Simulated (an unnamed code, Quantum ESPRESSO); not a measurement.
# RbBr: band edges in two programs, part 2 of 4

Wanted: the same band-edge quantities of RbBr from two programs at one cell.

Quantum ESPRESSO 7.5 and the unnamed code; DFT LDA, scalar-relativistic, plane waves, PseudoDojo stringent norm-conserving pseudopotentials (the session's first sound run).

So far, gap on the ground-state mesh (eV): step 2 (ground state, Quantum ESPRESSO) 4.11.

## (3) Bands over the whole zone, Quantum ESPRESSO

Transport needs the bands over the whole zone. They are solved at fixed density on 16×16×16 points, with empty bands.

nscf.in

```
 &control
  verbosity = 'high'
    calculation='nscf',
    prefix='x',
    outdir='./tmp',
    pseudo_dir='./pseudo',
 /
 &system
  nbnd = 21
    ibrav=0,
    nat=2,
    ntyp=2,
    ecutwfc=76.0,
    occupations='fixed',
 /
 &electrons
  diago_full_acc = .true.
  diago_thr_init = 1.0d-9
    conv_thr=1.0d-12,
    mixing_beta=0.7,
    electron_maxstep=100,
 /
ATOMIC_SPECIES
 Rb     85.4678  Rb.upf
 Br     79.9040  Br.upf
CELL_PARAMETERS angstrom
     3.966479231    0.000000000    0.000000000
     0.000000000    3.966479231    0.000000000
     0.000000000    0.000000000    3.966479231
ATOMIC_POSITIONS crystal
 Rb     0.000000000   0.000000000   0.000000000
 Br     0.500000000   0.500000000   0.500000000
K_POINTS automatic
 16 16 16 0 0 0
```

Command:

```bash
$ OMP_NUM_THREADS=1 mpirun -n 4 pw.x -nk 4 -in nscf.in > nscf.out
```

What it wrote:

```text
[banner, memory and clock lines left out]
Program PWSCF v.7.5

     Atomic positions and unit cell read from directory:
     ./tmp/x.save/

     Message from routine setup:
     using ibrav=0 with symmetry is DISCOURAGED, use correct ibrav instead

     G-vector sticks info

     bravais-lattice index     =            0
     lattice parameter (alat)  =       7.4956  a.u.
     unit-cell volume          =     421.1261 (a.u.)^3
     number of atoms/cell      =            2
     number of atomic types    =            2
     number of electrons       =        26.00
     number of Kohn-Sham states=           21
     kinetic-energy cutoff     =      76.0000  Ry
     charge density cutoff     =     304.0000  Ry
     Exchange-correlation= SLA  PW   NOGX NOGC
                           (   1   4   0   0   0   0   0)

     celldm(1)=   7.495559  celldm(2)=   0.000000  celldm(3)=   0.000000
     celldm(4)=   0.000000  celldm(5)=   0.000000  celldm(6)=   0.000000

     crystal axes: (cart. coord. in units of alat)
               a(1) = (   1.000000   0.000000   0.000000 )
               a(2) = (   0.000000   1.000000   0.000000 )
               a(3) = (   0.000000   0.000000   1.000000 )

     reciprocal axes: (cart. coord. in units 2 pi/alat)
               b(1) = (  1.000000  0.000000  0.000000 )
               b(2) = (  0.000000  1.000000  0.000000 )
               b(3) = (  0.000000  0.000000  1.000000 )

     PseudoPot. # 1 for Rb read from file:
     ./pseudo/Rb.upf
     Pseudo is Norm-conserving + core correction, Zval =  9.0
     Using radial grid of 2226 points,  6 beta functions with:
                l(1) =   0
                l(2) =   0
                l(3) =   1
                l(4) =   1
                l(5) =   2
                l(6) =   2

     PseudoPot. # 2 for Br read from file:
     ./pseudo/Br.upf
     Pseudo is Norm-conserving + core correction, Zval = 17.0
     Using radial grid of 1084 points,  6 beta functions with:
                l(1) =   0
                l(2) =   0
                l(3) =   1
                l(4) =   1
                l(5) =   2
                l(6) =   2

     atomic species   valence    mass     pseudopotential
     Rb                9.00    85.46780     Rb( 1.00)
     Br               17.00    79.90400     Br( 1.00)

     48 Sym. Ops., with inversion, found

   Cartesian axes

     site n.     atom                  positions (alat units)
         1        Rb     tau(   1) = (   0.0000000   0.0000000   0.0000000  )
         2        Br     tau(   2) = (   0.5000000   0.5000000   0.5000000  )

   Crystallographic axes

     site n.     atom                  positions (cryst. coord.)
         1        Rb     tau(   1) = (  0.0000000  0.0000000  0.0000000  )
         2        Br     tau(   2) = (  0.5000000  0.5000000  0.5000000  )

     number of k points=   165
                       cart. coord. in units 2pi/alat
        k(    1) = (   0.0000000   0.0000000   0.0000000), wk =   0.0004883
        k(    2) = (   0.0000000   0.0000000   0.0625000), wk =   0.0029297
        k(    3) = (   0.0000000   0.0000000   0.1250000), wk =   0.0029297
        k(    4) = (   0.0000000   0.0000000   0.1875000), wk =   0.0029297
        k(    5) = (   0.0000000   0.0000000   0.2500000), wk =   0.0029297
        k(    6) = (   0.0000000   0.0000000   0.3125000), wk =   0.0029297
        [...]

                       cryst. coord.
        k(    1) = (   0.0000000   0.0000000   0.0000000), wk =   0.0004883
        k(    2) = (   0.0000000   0.0000000   0.0625000), wk =   0.0029297
        k(    3) = (   0.0000000   0.0000000   0.1250000), wk =   0.0029297
        k(    4) = (   0.0000000   0.0000000   0.1875000), wk =   0.0029297
        k(    5) = (   0.0000000   0.0000000   0.2500000), wk =   0.0029297
        k(    6) = (   0.0000000   0.0000000   0.3125000), wk =   0.0029297
        [...]

     Dense  grid:    37561 G-vectors     FFT dimensions: (  45,  45,  45)

     The potential is recalculated from file :
     ./tmp/x.save/charge-density

     Starting wfcs are   14 randomized atomic wfcs +    7 random wfcs

     Band Structure Calculation
     Davidson diagonalization with overlap

     Computing kpt #:     1  of    42 on this pool

     Computing kpt #:     2  of    42 on this pool

     Computing kpt #:     3  of    42 on this pool

     Computing kpt #:     4  of    42 on this pool

     Computing kpt #:     5  of    42 on this pool

     Computing kpt #:     6  of    42 on this pool

     Computing kpt #:     7  of    42 on this pool

     Computing kpt #:     8  of    42 on this pool

     Computing kpt #:     9  of    42 on this pool

     Computing kpt #:    10  of    42 on this pool

     Computing kpt #:    11  of    42 on this pool

     Computing kpt #:    12  of    42 on this pool

     Computing kpt #:    13  of    42 on this pool

     Computing kpt #:    14  of    42 on this pool

     Computing kpt #:    15  of    42 on this pool

     Computing kpt #:    16  of    42 on this pool

[...]
Computing kpt #:    35  of    42 on this pool

     Computing kpt #:    36  of    42 on this pool

     Computing kpt #:    37  of    42 on this pool

     Computing kpt #:    38  of    42 on this pool

     Computing kpt #:    39  of    42 on this pool

     Computing kpt #:    40  of    42 on this pool

     Computing kpt #:    41  of    42 on this pool

     Computing kpt #:    42  of    42 on this pool

     ethr =  1.00E-09,  avg # of iterations = 32.7

     End of band structure calculation

          k = 0.0000 0.0000 0.0000 (  4729 PWs)   bands (ev):

   -54.1064 -54.1064 -54.1064 -54.1047 -54.1047 -20.2247  -8.2388  -4.1776
    -4.1776  -4.1776   4.5149   4.5149   4.5149   8.7831   9.8209   9.8209
    14.8138  14.8138  14.8138  17.7108  17.7108

          k = 0.0000 0.0000 0.0625 (  4725 PWs)   bands (ev):

   -54.1064 -54.1064 -54.1064 -54.1047 -54.1047 -20.2234  -8.2393  -4.1855
    -4.1747  -4.1747   4.4024   4.5095   4.5095   8.9099   9.8536   9.9324
    14.7851  14.7851  14.8392  17.3940  17.7786

          k = 0.0000 0.0000 0.1250 (  4713 PWs)   bands (ev):

   -54.1064 -54.1064 -54.1064 -54.1047 -54.1047 -20.2195  -8.2407  -4.2070
    -4.1662  -4.1662   4.1126   4.4939   4.4939   9.2429   9.9511  10.2573
    14.7148  14.7148  14.9144  16.7056  17.9785

          k = 0.0000 0.0000 0.1875 (  4729 PWs)   bands (ev):

   -54.1064 -54.1064 -54.1064 -54.1047 -54.1047 -20.2136  -8.2433  -4.2370
    -4.1534  -4.1534   3.7386   4.4702   4.4702   9.7008  10.1115  10.7555
    14.6387  14.6387  15.0351  15.9238  18.2765

     [... levels at further points cut ...]
          k =-0.5000-0.5000-0.5000 (  4680 PWs)   bands (ev):

   -54.1064 -54.1064 -54.1064 -54.1046 -54.1046 -20.1259  -7.8282  -4.5054
    -4.5054  -4.5054   2.9654   2.9654   2.9654  13.0653  13.0653  13.0653
    14.4592  14.4592  14.4592  17.4677  17.4677

     highest occupied, lowest unoccupied level (ev):     4.6700    8.7831

     XML data file, pseudopotentials, collected wavefunctions
```

This step gave:

* gap on the band mesh: 4.113 eV

## (4) Effective masses, Quantum ESPRESSO

Central differences along 13 directions give the curvature at each extremum. Two step lengths are used, which the caption names.

bands.in, as its differences from nscf.in of step 3:

```diff
@@ -2,3 +2,3 @@
   verbosity = 'high'
-    calculation='nscf',
+    calculation='bands',
     prefix='x',
@@ -32,3 +32,12 @@
  Br     0.500000000   0.500000000   0.500000000
-K_POINTS automatic
- 16 16 16 0 0 0
+K_POINTS crystal
+ 212
+   0.000000000  0.000000000  0.000000000 1
+   0.005050278  0.000000000  0.000000000 1
+   0.000000000  0.005050278  0.000000000 1
+   0.000000000  0.000000000  0.005050278 1
+   0.003571086  0.003571086  0.000000000 1
+   0.003571086 -0.003571086  0.000000000 1
+   0.003571086  0.000000000  0.003571086 1
+   0.003571086  0.000000000 -0.003571086 1
+      [... 204 more points cut here ...]
```

Command:

```bash
$ OMP_NUM_THREADS=1 mpirun -n 4 pw.x -nk 4 -in bands.in > bands.out
```

What it wrote:

```text
[banner, memory and clock lines left out]
Program PWSCF v.7.5

     Atomic positions and unit cell read from directory:
     ./tmp/x.save/

     Message from routine setup:
     using ibrav=0 with symmetry is DISCOURAGED, use correct ibrav instead

     G-vector sticks info

     bravais-lattice index     =            0
     lattice parameter (alat)  =       7.4956  a.u.
     unit-cell volume          =     421.1261 (a.u.)^3
     number of atoms/cell      =            2
     number of atomic types    =            2
     number of electrons       =        26.00
     number of Kohn-Sham states=           21
     kinetic-energy cutoff     =      76.0000  Ry
     charge density cutoff     =     304.0000  Ry
     Exchange-correlation= SLA  PW   NOGX NOGC
                           (   1   4   0   0   0   0   0)

     celldm(1)=   7.495559  celldm(2)=   0.000000  celldm(3)=   0.000000
     celldm(4)=   0.000000  celldm(5)=   0.000000  celldm(6)=   0.000000

     crystal axes: (cart. coord. in units of alat)
               a(1) = (   1.000000   0.000000   0.000000 )
               a(2) = (   0.000000   1.000000   0.000000 )
               a(3) = (   0.000000   0.000000   1.000000 )

     reciprocal axes: (cart. coord. in units 2 pi/alat)
               b(1) = (  1.000000  0.000000  0.000000 )
               b(2) = (  0.000000  1.000000  0.000000 )
               b(3) = (  0.000000  0.000000  1.000000 )

     PseudoPot. # 1 for Rb read from file:
     ./pseudo/Rb.upf
     Pseudo is Norm-conserving + core correction, Zval =  9.0
     Using radial grid of 2226 points,  6 beta functions with:
                l(1) =   0
                l(2) =   0
                l(3) =   1
                l(4) =   1
                l(5) =   2
                l(6) =   2

     PseudoPot. # 2 for Br read from file:
     ./pseudo/Br.upf
     Pseudo is Norm-conserving + core correction, Zval = 17.0
     Using radial grid of 1084 points,  6 beta functions with:
                l(1) =   0
                l(2) =   0
                l(3) =   1
                l(4) =   1
                l(5) =   2
                l(6) =   2

     atomic species   valence    mass     pseudopotential
     Rb                9.00    85.46780     Rb( 1.00)
     Br               17.00    79.90400     Br( 1.00)

     48 Sym. Ops., with inversion, found

   Cartesian axes

     site n.     atom                  positions (alat units)
         1        Rb     tau(   1) = (   0.0000000   0.0000000   0.0000000  )
         2        Br     tau(   2) = (   0.5000000   0.5000000   0.5000000  )

   Crystallographic axes

     site n.     atom                  positions (cryst. coord.)
         1        Rb     tau(   1) = (  0.0000000  0.0000000  0.0000000  )
         2        Br     tau(   2) = (  0.5000000  0.5000000  0.5000000  )

     number of k points=   212
                       cart. coord. in units 2pi/alat
        k(    1) = (   0.0000000   0.0000000   0.0000000), wk =   0.0094340
        k(    2) = (   0.0050503   0.0000000   0.0000000), wk =   0.0094340
        k(    3) = (   0.0000000   0.0050503   0.0000000), wk =   0.0094340
        k(    4) = (   0.0000000   0.0000000   0.0050503), wk =   0.0094340
        k(    5) = (   0.0035711   0.0035711   0.0000000), wk =   0.0094340
        k(    6) = (   0.0035711  -0.0035711   0.0000000), wk =   0.0094340
        [...]

                       cryst. coord.
        k(    1) = (   0.0000000   0.0000000   0.0000000), wk =   0.0094340
        k(    2) = (   0.0050503   0.0000000   0.0000000), wk =   0.0094340
        k(    3) = (   0.0000000   0.0050503   0.0000000), wk =   0.0094340
        k(    4) = (   0.0000000   0.0000000   0.0050503), wk =   0.0094340
        k(    5) = (   0.0035711   0.0035711   0.0000000), wk =   0.0094340
        k(    6) = (   0.0035711  -0.0035711   0.0000000), wk =   0.0094340
        [...]

     Dense  grid:    37561 G-vectors     FFT dimensions: (  45,  45,  45)

     The potential is recalculated from file :
     ./tmp/x.save/charge-density

     Starting wfcs are   14 randomized atomic wfcs +    7 random wfcs

     Band Structure Calculation
     Davidson diagonalization with overlap

     Computing kpt #:     1  of    53 on this pool

     Computing kpt #:     2  of    53 on this pool

     Computing kpt #:     3  of    53 on this pool

     Computing kpt #:     4  of    53 on this pool

     Computing kpt #:     5  of    53 on this pool

     Computing kpt #:     6  of    53 on this pool

     Computing kpt #:     7  of    53 on this pool

     Computing kpt #:     8  of    53 on this pool

     Computing kpt #:     9  of    53 on this pool

     Computing kpt #:    10  of    53 on this pool

     Computing kpt #:    11  of    53 on this pool

     Computing kpt #:    12  of    53 on this pool

     Computing kpt #:    13  of    53 on this pool

     Computing kpt #:    14  of    53 on this pool

     Computing kpt #:    15  of    53 on this pool

     Computing kpt #:    16  of    53 on this pool

[...]
Computing kpt #:    46  of    53 on this pool

     Computing kpt #:    47  of    53 on this pool

     Computing kpt #:    48  of    53 on this pool

     Computing kpt #:    49  of    53 on this pool

     Computing kpt #:    50  of    53 on this pool

     Computing kpt #:    51  of    53 on this pool

     Computing kpt #:    52  of    53 on this pool

     Computing kpt #:    53  of    53 on this pool

     ethr =  1.00E-09,  avg # of iterations = 27.6

     End of band structure calculation

          k = 0.0000 0.0000 0.0000 (  4729 PWs)   bands (ev):

   -54.1064 -54.1064 -54.1064 -54.1047 -54.1047 -20.2247  -8.2388  -4.1776
    -4.1776  -4.1776   4.5149   4.5149   4.5149   8.7831   9.8209   9.8209
    14.8138  14.8138  14.8138  17.7108  17.7108

          k = 0.0051 0.0000 0.0000 (  4729 PWs)   bands (ev):

   -54.1064 -54.1064 -54.1064 -54.1047 -54.1047 -20.2247  -8.2388  -4.1777
    -4.1776  -4.1776   4.5141   4.5148   4.5148   8.7840   9.8211   9.8216
    14.8136  14.8136  14.8139  17.7085  17.7112

          k = 0.0000 0.0051 0.0000 (  4729 PWs)   bands (ev):

   -54.1064 -54.1064 -54.1064 -54.1047 -54.1047 -20.2247  -8.2388  -4.1777
    -4.1776  -4.1776   4.5141   4.5148   4.5148   8.7840   9.8211   9.8216
    14.8136  14.8136  14.8139  17.7085  17.7112

          k = 0.0000 0.0000 0.0051 (  4729 PWs)   bands (ev):

   -54.1064 -54.1064 -54.1064 -54.1047 -54.1047 -20.2247  -8.2388  -4.1777
    -4.1776  -4.1776   4.5141   4.5148   4.5148   8.7840   9.8211   9.8216
    14.8136  14.8136  14.8139  17.7085  17.7112

     [... levels at further points cut ...]
          k = 0.0109-0.0109-0.0109 (  4719 PWs)   bands (ev):

   -54.1064 -54.1064 -54.1064 -54.1047 -54.1047 -20.2246  -8.2389  -4.1781
    -4.1781  -4.1768   4.5075   4.5127   4.5127   8.7952   9.8275   9.8275
    14.8083  14.8083  14.8216  17.6977  17.6977

     XML data file, pseudopotentials, collected wavefunctions
```

Numbers from this step:

- gap: 4.113 eV
- least direct gap at the extrema: 4.268 eV

Principal masses from central differences at 0.008 and 0.03 1/Å; none where several bands meet, where no mass tensor could be fitted or where the gap at the point is too small for a parabola; 0.04 and 0.08 1/Å away from Γ, extrapolated to zero step, since the plane-wave count jumps with k. Band extrema:

```
      band  point  k1   k2   k3  valleys in the zone  degeneracy  E - E_VBM (eV)  direct gap there (eV)  m1 (m_e)  m2 (m_e)  m3 (m_e)  DOS mass of one valley (m_e)  conductivity mass (m_e)  non-parabolicity (1/eV)
conduction      Γ   0    0    0                    1           1           4.113                  4.268     0.283     0.283     0.283                         0.283                    0.283                        -
conduction      M   0  0.5  0.5                    3           1           5.027                  5.027     0.411       0.5       0.5                         0.468                    0.466                        -
   valence      M   0  0.5  0.5                    3           1               0                  5.027     0.404      2.89      2.89                           1.5                    0.946                        -
   valence      Γ   0    0    0                    1           3         -0.1551                  4.268         -         -         -                             -                        -                        -
```

Cartesian directions of the cell. Directional masses, by row:

```
      band  point  branch from the edge  offset from the edge (eV)  m along 100 (m_e)  m along 010 (m_e)  m along 001 (m_e)  m along 110 (m_e)  m along 101 (m_e)  m along 011 (m_e)  m along 111 (m_e)
conduction      Γ                     1                          0              0.283              0.283              0.283              0.283              0.283              0.283              0.283
conduction      M                     1                          0              0.411              0.499              0.499              0.451              0.451                0.5              0.466
   valence      M                     1                          0              0.404               2.89               2.89              0.708              0.708               2.89              0.946
   valence      Γ                     1                          0               6.84               6.84               6.84               6.85               6.85               6.85               1.58
   valence      Γ                     2                          0               6.84               6.84               6.84               1.14               1.14               1.14               1.58
   valence      Γ                     3                          0              0.318              0.318              0.318              0.415              0.415              0.415              0.461
```

The refined gap is 4.113 eV, within a few meV of the value on the ground-state mesh.

(Part 2 of 4 ends here.)

[Launcher and loader lines and one remark on files are left out of these logs.]

[Logs are printed without paths, hosts, clocks, repeated set-up lines and the standing remarks that a program may print on its own settings, such as how far it seeks lower states.]

[Hosts, paths, dates, database ids (printed as entryN), source tags and the programs' standing remarks are cut or masked in the printed files.]
